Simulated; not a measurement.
# Re_W in Na2WO4 (Fd-3m), charge +1

Aim: the structure, spin and electronic states of Re_W in Na2WO4 (Fd-3m) with charge +1. The model is a cell of 56 host atoms with 1 W taken out and 1 Re put in.

Method: plane-wave PAW DFT, PBEsol; relaxation and single points of a defect supercell at fixed charge in a uniform background.

## Step 1: The starting structure

The cell holds 56 atoms: 16 Na, 7 W, 1 Re and 32 O. Its edges and angles: a = 9.109 Å, b = 9.109 Å, c = 9.109 Å, α = 90.0°, β = 90.0°, γ = 90.0°. It derives from Na2WO4 (space group Fd-3m). Nearest the centre at fractional (0.500, 0.500, 0.500): Re24 at 0.00 Å, O53 at 1.79 Å, O42 at 1.79 Å, O47 at 1.79 Å, O52 at 1.79 Å, O25 at 3.75 Å, O31 at 3.75 Å, O26 at 3.75 Å. The cell carries charge +1.

Screening for the image-charge correction: ε∞ = 2.87, ε0 = 6.09, computed on the host (DFPT, PBEsol).

The cell's shortest repeat is 9.1 Å.

## Step 2: Relaxation, PBEsol

Random displacements of about 0.05 Å break the site symmetry at the start, so that the relaxation can reach a distorted minimum if there is one. Forces are taken at the zone centre alone. The cell holds 1 electron fewer than the neutral one, with a uniform background that keeps it neutral on the whole.

qp1.relax/input.yaml

```yaml
crystal:
  lattice:
    - [9.10910608, 0.0, 0.0]
    - [0.0, 9.10910608, 0.0]
    - [0.0, 0.0, 9.10910608]
  atoms:
    - { symbol: Na, position: [0.125, 0.375, 0.375] }
    - { symbol: Na, position: [0.125, 0.875, 0.875] }
    - { symbol: Na, position: [0.625, 0.375, 0.875] }
    - { symbol: Na, position: [0.625, 0.875, 0.375] }
    - { symbol: Na, position: [0.375, 0.125, 0.375] }
    - { symbol: Na, position: [0.375, 0.625, 0.875] }
    - { symbol: Na, position: [0.875, 0.125, 0.875] }
    - { symbol: Na, position: [0.875, 0.625, 0.375] }
    - { symbol: Na, position: [0.375, 0.375, 0.125] }
    - { symbol: Na, position: [0.375, 0.875, 0.625] }
    - { symbol: Na, position: [0.875, 0.375, 0.625] }
    - { symbol: Na, position: [0.875, 0.875, 0.125] }
    - { symbol: Na, position: [0.125, 0.125, 0.125] }
    - { symbol: Na, position: [0.125, 0.625, 0.625] }
    - { symbol: Na, position: [0.625, 0.125, 0.625] }
    - { symbol: Na, position: [0.625, 0.625, 0.125] }
    - { symbol: W, position: [0.25, 0.25, 0.75] }
    - { symbol: W, position: [0.25, 0.75, 0.25] }
    - { symbol: W, position: [0.75, 0.25, 0.25] }
    - { symbol: W, position: [0.75, 0.75, 0.75] }
    - { symbol: W, position: [0.0, 0.0, 0.5] }
    - { symbol: W, position: [0.0, 0.5, 0.0] }
    - { symbol: W, position: [0.5, 0.0, 0.0] }
    - { symbol: Re, position: [0.5, 0.5, 0.5] }
    - { symbol: O, position: [0.36328797, 0.13671203, 0.63671203] }
    - { symbol: O, position: [0.36328797, 0.63671203, 0.13671203] }
    - { symbol: O, position: [0.86328797, 0.13671203, 0.13671203] }
    - { symbol: O, position: [0.86328797, 0.63671203, 0.63671203] }
    - { symbol: O, position: [0.13671203, 0.36328797, 0.63671203] }
    - { symbol: O, position: [0.13671203, 0.86328797, 0.13671203] }
    - { symbol: O, position: [0.63671203, 0.36328797, 0.13671203] }
    - { symbol: O, position: [0.63671203, 0.86328797, 0.63671203] }
    - { symbol: O, position: [0.13671203, 0.13671203, 0.86328797] }
    - { symbol: O, position: [0.13671203, 0.63671203, 0.36328797] }
    - { symbol: O, position: [0.63671203, 0.13671203, 0.36328797] }
    - { symbol: O, position: [0.63671203, 0.63671203, 0.86328797] }
    - { symbol: O, position: [0.36328797, 0.36328797, 0.86328797] }
    - { symbol: O, position: [0.36328797, 0.86328797, 0.36328797] }
    - { symbol: O, position: [0.86328797, 0.36328797, 0.36328797] }
    - { symbol: O, position: [0.86328797, 0.86328797, 0.86328797] }
    - { symbol: O, position: [0.38671203, 0.11328797, 0.11328797] }
    - { symbol: O, position: [0.38671203, 0.61328797, 0.61328797] }
    - { symbol: O, position: [0.88671203, 0.11328797, 0.61328797] }
    - { symbol: O, position: [0.88671203, 0.61328797, 0.11328797] }
    - { symbol: O, position: [0.11328797, 0.38671203, 0.11328797] }
    - { symbol: O, position: [0.11328797, 0.88671203, 0.61328797] }
    - { symbol: O, position: [0.61328797, 0.38671203, 0.61328797] }
    - { symbol: O, position: [0.61328797, 0.88671203, 0.11328797] }
    - { symbol: O, position: [0.11328797, 0.11328797, 0.38671203] }
    - { symbol: O, position: [0.11328797, 0.61328797, 0.88671203] }
    - { symbol: O, position: [0.61328797, 0.11328797, 0.88671203] }
    - { symbol: O, position: [0.61328797, 0.61328797, 0.38671203] }
    - { symbol: O, position: [0.38671203, 0.38671203, 0.38671203] }
    - { symbol: O, position: [0.38671203, 0.88671203, 0.88671203] }
    - { symbol: O, position: [0.88671203, 0.38671203, 0.88671203] }
    - { symbol: O, position: [0.88671203, 0.88671203, 0.38671203] }
  host:
    repeats: [1, 1, 1]
    atoms:
      - { symbol: Na, position: [0.125, 0.375, 0.375] }
      - { symbol: Na, position: [0.125, 0.875, 0.875] }
      # ... 54 more atoms of the perfect host
total_charge: 1
basis:
  ecutwfc: 420
  xc_grid: 2
hamiltonian:
  xc: pbesol
kpoints:
  mp_grid: { grid: [1, 1, 1] }
scf:
  occupations: { method: fixed }
  max_iter: 60
output:
  forces: true
  charged_corrections:
    epsilon: 2.87
    static_epsilon: 6.09
    defect_position: [0.5, 0.5, 0.5]
relax:
  f_tol: 0.02
  max_steps: 80
  random_displacement: { amplitude: 0.05, seed: 3850 }
checkpoint:
  write: "../qp1.relax.run"
  compress: false
  write_wavefunctions: true
  write_every: 100000
```

On the command line:

```console
$ dft run input.yaml --threads 4 --pin off --max-ram 6594MiB --backend cpu --events-out ev --progress --plain --runs-dir out
```

Numbers of over 12 decimals in the logs are rounded to 6 here.

The program printed:

```text
[... repeated set-up lines and file paths are left out, and long positions are rounded to six places ...]
Engine: dft, aarch64-unknown-linux-gnu
Pseudopotentials: kind: paw
Pseudopotential: Na, paw, valence charge 9, recommended cutoff 420 eV (normal), Na.paw
Pseudopotential: W, paw, valence charge 14, recommended cutoff 420 eV (normal), W.paw
Pseudopotential: Re, paw, valence charge 15, recommended cutoff 420 eV (normal), Re.paw
Pseudopotential: O, paw, valence charge 6, recommended cutoff 420 eV (normal), O.paw
Functional definition: PBEsol
  exchange = pbesol_x
  correlation = pbesol_c
Crystal: 56 atoms, lattice volume = 755.835 Å³
Basis set: ecut = 420 eV, 14771 PW (Γ), exchange–correlation on 128×128×128 points (8 copies of the dense FFT grid, shifted against one another)
Bands: 280, of which v1, the nominal top of the filled ones, is band 224 counted from 1 (223 counted from 0)
Symmetry: 1 space group operations
k-points: 1
Non-local potential: Na, projectors of the file, l = 0: 3, l = 1: 2, l = 2: 1
Non-local potential: W, projectors of the file, l = 0: 3, l = 1: 2, l = 2: 2, l = 3: 1
Non-local potential: Re, projectors of the file, l = 0: 3, l = 1: 2, l = 2: 2, l = 3: 1
Non-local potential: O, projectors of the file, l = 0: 2, l = 1: 2, l = 2: 1
PAW form: soft (Blöchl's): semilocal exchange-correlation on the pseudo side does not see the compensation charge
PAW frozen core: Na, regenerated for the run's functional, and the local potential with it (the file was generated under x = pbe(κ = 0.804, μ = 0.219515), c = pbe(β = 0.066725))
PAW frozen core: W, regenerated for the run's functional, and the local potential with it (the file was generated under x = pbe(κ = 0.804, μ = 0.219515), c = pbe(β = 0.066725))
PAW frozen core: Re, regenerated for the run's functional, and the local potential with it (the file was generated under x = pbe(κ = 0.804, μ = 0.219515), c = pbe(β = 0.066725))
PAW frozen core: O, regenerated for the run's functional, and the local potential with it (the file was generated under x = pbe(κ = 0.804, μ = 0.219515), c = pbe(β = 0.066725))
PAW one-centre angular grid: Na, 110 points (default); XC on 64 Gauss nodes
PAW one-centre angular grid: W, 590 points (default); XC on 64 Gauss nodes
PAW one-centre angular grid: Re, 590 points (default); XC on 64 Gauss nodes
PAW one-centre angular grid: O, 110 points (default); XC on 64 Gauss nodes
Initial density: superposition of atomic densities (neutral atoms scaled as one to the charged cell's electrons: chi_scale 0, normalization atom), corrected by the library's trained network
Initial wavefunctions: pseudopotential atomic-orbital guess
Functional: x = pbesol(κ = 0.804, μ = 0.123457), c = pbesol(β = 0.046)
SCF iter   1: F=—  HF=-124137.153854 eV  |F-HF|=—  |Δ(HF+E_count)|=         —  Δρ=1.38e-2  dr2=2.19e0  ethr=1.77e-3  ⟨swp⟩=5.0  Hψ=804  notcnv=0  defer=54
preconditioner: auto → Resta (q_TF=auto, 2.501 Å⁻¹)  ε∞=3.5  [insulator: Δε(μ)=2.807 eV  Ē_g=16.160 eV  n_scr=202 (ndim 8)  ℏωp=25.3 eV  f_vac=0.049  ε∞_Penn≈3.5]
SCF iter   2: F=—  HF=-124136.721816 eV  |F-HF|=—  |Δ(HF+E_count)|=   4.32e-1  Δρ=6.89e-3  dr2=5.18e-1  ethr=4.89e-4  ⟨swp⟩=2.0  Hψ=427  notcnv=0  defer=54
SCF iter   3: F=—  HF=-124136.623339 eV  |F-HF|=—  |Δ(HF+E_count)|=   9.85e-2  Δρ=2.12e-3  dr2=1.07e-1  ethr=1.16e-4  ⟨swp⟩=2.0  Hψ=327  notcnv=0  defer=54
SCF iter   4: F=—  HF=-124136.587059 eV  |F-HF|=—  |Δ(HF+E_count)|=   3.63e-2  Δρ=2.07e-3  dr2=5.05e-2  ethr=2.40e-5  ⟨swp⟩=2.0  Hψ=427  notcnv=0  defer=54
SCF iter   5: F=—  HF=-124136.577041 eV  |F-HF|=—  |Δ(HF+E_count)|=   1.00e-2  Δρ=1.07e-3  dr2=1.28e-2  ethr=1.13e-5  ⟨swp⟩=3.0  Hψ=360  notcnv=0  defer=54
SCF iter   6: F=—  HF=-124136.574880 eV  |F-HF|=—  |Δ(HF+E_count)|=   2.16e-3  Δρ=3.72e-4  dr2=1.30e-3  ethr=2.87e-6  ⟨swp⟩=2.0  Hψ=426  notcnv=0  defer=54
SCF iter   7: F=—  HF=-124136.582391 eV  |F-HF|=—  |Δ(HF+E_count)|=   7.51e-3  Δρ=1.93e-4  dr2=2.57e-4  ethr=2.91e-7  ⟨swp⟩=2.0  Hψ=383  notcnv=0  defer=54
SCF iter   8: F=—  HF=-124136.582454 eV  |F-HF|=—  |Δ(HF+E_count)|=   6.31e-5  Δρ=8.48e-5  dr2=5.63e-5  ethr=5.74e-8  ⟨swp⟩=2.0  Hψ=315  notcnv=0  defer=54
SCF iter   9: F=-124136.582460 eV  HF=-124136.582457 eV  |F-HF|=3.29e-6  |Δ(HF+E_count)|=   2.39e-6  Δρ=2.72e-5  dr2=4.54e-6  ethr=2.23e-9  ⟨swp⟩=2.0  Hψ=864  notcnv=0
SCF 1 converged in 9 iterations: F = -124136.582460 eV  dr2 = 4.54e-6
  greatest PAW one-centre occupation: 1.000 electrons in one spin orbital (limit 2), on the W atom at site 22 (counted from 0), in its partial waves of l = 0
relax step   1: F+E_penalty+E_count = -124136.58245982 eV  Δ(F+E_penalty+E_count) = +0.000e0 eV  max|allowed force component| = 4.606e0 eV/Å  Δτ_max = 0.0000 Å  (9 SCF iters, dr2 threshold 1.00e-5 eV, accepted)
[... the SCF cycles and remarks between the steps are left out from here to the last step ...]
relax step   2: F+E_penalty+E_count = -124138.25848156 eV  Δ(F+E_penalty+E_count) = -1.676e0 eV  max|allowed force component| = 6.964e-1 eV/Å  Δτ_max = 0.1060 Å  (7 SCF iters, dr2 threshold 1.00e-4 eV, accepted)
relax step   3: F+E_penalty+E_count = -124138.39326803 eV  Δ(F+E_penalty+E_count) = -1.348e-1 eV  max|allowed force component| = 4.003e-2 eV/Å  Δτ_max = 0.0772 Å  (7 SCF iters, dr2 threshold 3.03e-5 eV, accepted)
SCF iter   1: F=—  HF=-124138.388658 eV  |F-HF|=—  |Δ(HF+E_count)|=         —  Δρ=6.80e-4  dr2=1.84e-3  ethr=7.85e-6  ⟨swp⟩=5.0  Hψ=502  notcnv=0  defer=54
SCF iter   2: F=—  HF=-124138.388321 eV  |F-HF|=—  |Δ(HF+E_count)|=   3.37e-4  Δρ=3.71e-4  dr2=5.64e-4  ethr=4.11e-7  ⟨swp⟩=2.0  Hψ=382  notcnv=0  defer=54
SCF iter   3: F=—  HF=-124138.388232 eV  |F-HF|=—  |Δ(HF+E_count)|=   8.88e-5  Δρ=2.02e-4  dr2=2.62e-4  ethr=1.26e-7  ⟨swp⟩=2.0  Hψ=358  notcnv=0  defer=50
SCF iter   4: F=—  HF=-124138.388177 eV  |F-HF|=—  |Δ(HF+E_count)|=   5.50e-5  Δρ=4.23e-5  dr2=1.34e-5  ethr=5.85e-8  ⟨swp⟩=2.0  Hψ=385  notcnv=0  defer=50
SCF iter   5: F=—  HF=-124138.394357 eV  |F-HF|=—  |Δ(HF+E_count)|=   6.18e-3  Δρ=2.93e-5  dr2=4.34e-6  ethr=2.99e-9  ⟨swp⟩=2.0  Hψ=446  notcnv=0  defer=50
SCF iter   6: F=—  HF=-124138.394359 eV  |F-HF|=—  |Δ(HF+E_count)|=   1.87e-6  Δρ=1.15e-5  dr2=8.58e-7  ethr=9.68e-10  ⟨swp⟩=2.0  Hψ=322  notcnv=0  defer=50
SCF iter   7: F=—  HF=-124138.394359 eV  |F-HF|=—  |Δ(HF+E_count)|=   4.45e-7  Δρ=6.84e-6  dr2=3.77e-7  ethr=1.91e-10  ⟨swp⟩=2.0  Hψ=356  notcnv=0  defer=50
SCF iter   8: F=-124138.394359 eV  HF=-124138.394359 eV  |F-HF|=7.57e-9  |Δ(HF+E_count)|=   5.66e-8  Δρ=1.79e-6  dr2=2.60e-8  ethr=2.23e-11  ⟨swp⟩=2.0  Hψ=857  notcnv=0
SCF 4 converged in 8 iterations: F = -124138.394359 eV  dr2 = 2.60e-8
relax step   4: F+E_penalty+E_count = -124138.39435892 eV  Δ(F+E_penalty+E_count) = -1.091e-3 eV  max|allowed force component| = 4.939e-3 eV/Å  Δτ_max = 0.0083 Å  (8 SCF iters, accepted)
NSCF: frozen V_eff on 1 k-points
the band table was solved once a step of the walk had ended and its energy, with any forces and stress, was formed, with the checks that follow a solve (1130 applications of the Hamiltonian). They found nothing against the state; [...]
SCF converged after 8 iterations
Free energy (F): -124138.394359 eV
Harris-Foulkes:  -124138.394359 eV  (|F-HF|=7.57e-9)
Internal energy: -124138.394359 eV  (E = F + TS)
E sigma→0 (E₀):  -124138.394359 eV
Fermi energy:    4.454424 eV
--- Per-component energies (eV) ---
  E_band       = -5867.819698
  E_kinetic    = 11172.476560
  E_local      = -40604.440610  (includes V_loc(G=0)·N_el)
  E_nonlocal   = 3464.410516
  E_hartree    = 14304.972891
  E_xc         = -5177.836505
  E_vxc        = -5723.694199  (∫ρ·V_xc dr)
  E_paw        = -76503.712914  (= ΣΔE_a)
  E_vpaw       = -2786.604392  (= ΣTr[D̂ρ^β])
  E_aug_tail   = 0.078871  (compensation charges beyond the density's cutoff)
  E_ewald      = -30798.133288
  E_core_change = 3.790120  (= ΣΔE_core)
  E_smearing   = -0.000000  (= −TS)
  E_closure    = 0.000000  (closes the sum)
  E_deformation_potential = 14.223759  (in the stress; not in F)
  Σ components = -124138.394359   (vs F -124138.394359, Δ=0.00e0)
--- Forces (eV/Å), atoms counted from 1 ---
  atom   1  Na    -0.00125193    -0.00129728     0.00008497
  atom   2  Na     0.00029977     0.00031134     0.00018352
  [... 21 atoms left out ...]
  atom  24  Re     0.00024566    -0.00001701    -0.00109812
  [... 1 atom left out ...]
  atom  26  O      0.00027851    -0.00040892     0.00216377
  [... 4 atoms left out ...]
  atom  31  O     -0.00123063    -0.00010748     0.00126770
  [... 4 atoms left out ...]
  atom  36  O      0.00018458     0.00013785    -0.00210093
  atom  37  O      0.00072094     0.00006170    -0.00325389
  [... 1 atom left out ...]
  atom  39  O     -0.00179444     0.00068303     0.00135010
  [... 2 atoms left out ...]
  atom  42  O     -0.00332374     0.00435581     0.00468171
  [... 4 atoms left out ...]
  atom  47  O      0.00493973    -0.00459107     0.00399890
  [... 4 atoms left out ...]
  atom  52  O      0.00457122     0.00434578    -0.00435486
  atom  53  O     -0.00364658    -0.00432958    -0.00483369
  [... 3 atoms left out ...]
  max |Σ_I F_I| component: 5.33e-5 eV/Å
--- Charged-cell corrections in eV (Makov–Payne, q = +1.000 e, ε = 6.090) ---
  F (periodic)     = -124138.394359  (uncorrected; the corrections below are reported, never added to it)
  E_corr1          = +0.368242  (monopole, q²α_M/2εL)
  F Makov-Payne    = -124138.026117  (F + E_corr1; no measured alignment; for a localised charge, not one spread in a band: unchecked)
  no potential alignment in this run, which stands beside a crystal: run the host's input off dft write-host-input, and read the two finished runs by dft place-levels (neither reads a slab, a wire or a sheet, whose cell leaves a vacuum)
--- Band table (eV) ---
  k-point 0: bands = ["-76.8146", "-68.3691", "-68.3685", "-68.3684", [... 272 left out ...] "14.3383", "14.4487", "14.4488", "14.4489"]
--- Relaxed structure (4 steps of the walk, 4 accepted, 0 SCFs on fresh bases) ---
  F+E_penalty+E_count = -124138.39435892 eV   max|allowed force component| = 4.939e-3 eV/Å
  atoms:
    - { symbol: Na, position: [0.117188, 0.372643, 0.371640] }
    - { symbol: Na, position: [0.124708, 0.875952, 0.875018] }
    [... 21 atoms left out ...]
    - { symbol: Re, position: [0.500501, 0.500098, 0.499207] }
    [... 1 atom left out ...]
    - { symbol: O, position: [0.367503, 0.633215, 0.140533] }
    [... 4 atoms left out ...]
    - { symbol: O, position: [0.633755, 0.367051, 0.140540] }
    [... 4 atoms left out ...]
    - { symbol: O, position: [0.633619, 0.633182, 0.857779] }
    - { symbol: O, position: [0.367438, 0.366967, 0.857864] }
    [... 1 atom left out ...]
    - { symbol: O, position: [0.859301, 0.367032, 0.366048] }
    [... 2 atoms left out ...]
    - { symbol: O, position: [0.390530, 0.610032, 0.609119] }
    [... 4 atoms left out ...]
    - { symbol: O, position: [0.610439, 0.390171, 0.609157] }
    [... 4 atoms left out ...]
    - { symbol: O, position: [0.610442, 0.610031, 0.389270] }
    - { symbol: O, position: [0.390580, 0.390142, 0.389262] }
    [... 3 atoms left out ...]
```

It took 17 s on 4 threads of Arm Neoverse V2, shared host; peak memory 1 GiB.

Relaxation path:

| step | energy less that of the first step (eV) | largest force component (eV/Å) |
| --- | --- | --- |
| 1 | 0.0000 | 4.6056 |
| 2 | -1.6760 | 0.6964 |
| 3 | -1.8108 | 0.0400 |
| 4 | -1.8119 | 0.0049 |

The atoms that moved most (Å, from the sites as typed, ahead of the random displacement, the mean shift of all atoms taken out):

| atom | dx | dy | dz | length |
| --- | --- | --- | --- | --- |
| Na4 | 0.023 | 0.078 | -0.023 | 0.085 |
| Na14 | -0.078 | 0.023 | 0.023 | 0.085 |
| Na15 | 0.023 | -0.077 | 0.023 | 0.084 |
| Na16 | 0.023 | 0.023 | -0.077 | 0.084 |
| Na6 | -0.023 | 0.023 | 0.077 | 0.084 |
| Na8 | 0.077 | 0.023 | -0.023 | 0.084 |
| Na3 | 0.023 | -0.023 | 0.077 | 0.084 |
| Na11 | 0.077 | -0.024 | 0.022 | 0.083 |

The largest force component ends at 0.0049 eV/Å, within the tolerance of 0.02 eV/Å. The energy fell by 1.81 eV, counted from the randomly displaced start.

Neighbours of Re24 at the end:

| atom | distance (Å) |
| --- | --- |
| O52 | 1.735 |
| O47 | 1.735 |
| O42 | 1.735 |
| O53 | 1.735 |
| O36 | 3.689 |
| O34 | 3.689 |
| O28 | 3.689 |
| O29 | 3.689 |
| O32 | 3.689 |
| O35 | 3.689 |
| O26 | 3.690 |
| O37 | 3.690 |
| O25 | 3.690 |
| O38 | 3.690 |
| O31 | 3.690 |
| O39 | 3.691 |

(Continued in part 2 of 2.)

[Logs are printed without paths, hosts, clocks, repeated set-up lines and the standing remarks that a program may print on its own settings, such as how far it seeks lower states.]

[Hosts, paths, dates, database ids (printed as entryN), source tags and the programs' standing remarks are cut or masked in the printed files.]

[A defect's name tells the site on which it was built; relaxed atoms can leave that site.]

[For some hosts the program warned that the k-mesh of the response run may be too coarse for force constants and the static dielectric constant; such warnings are not shown here.]
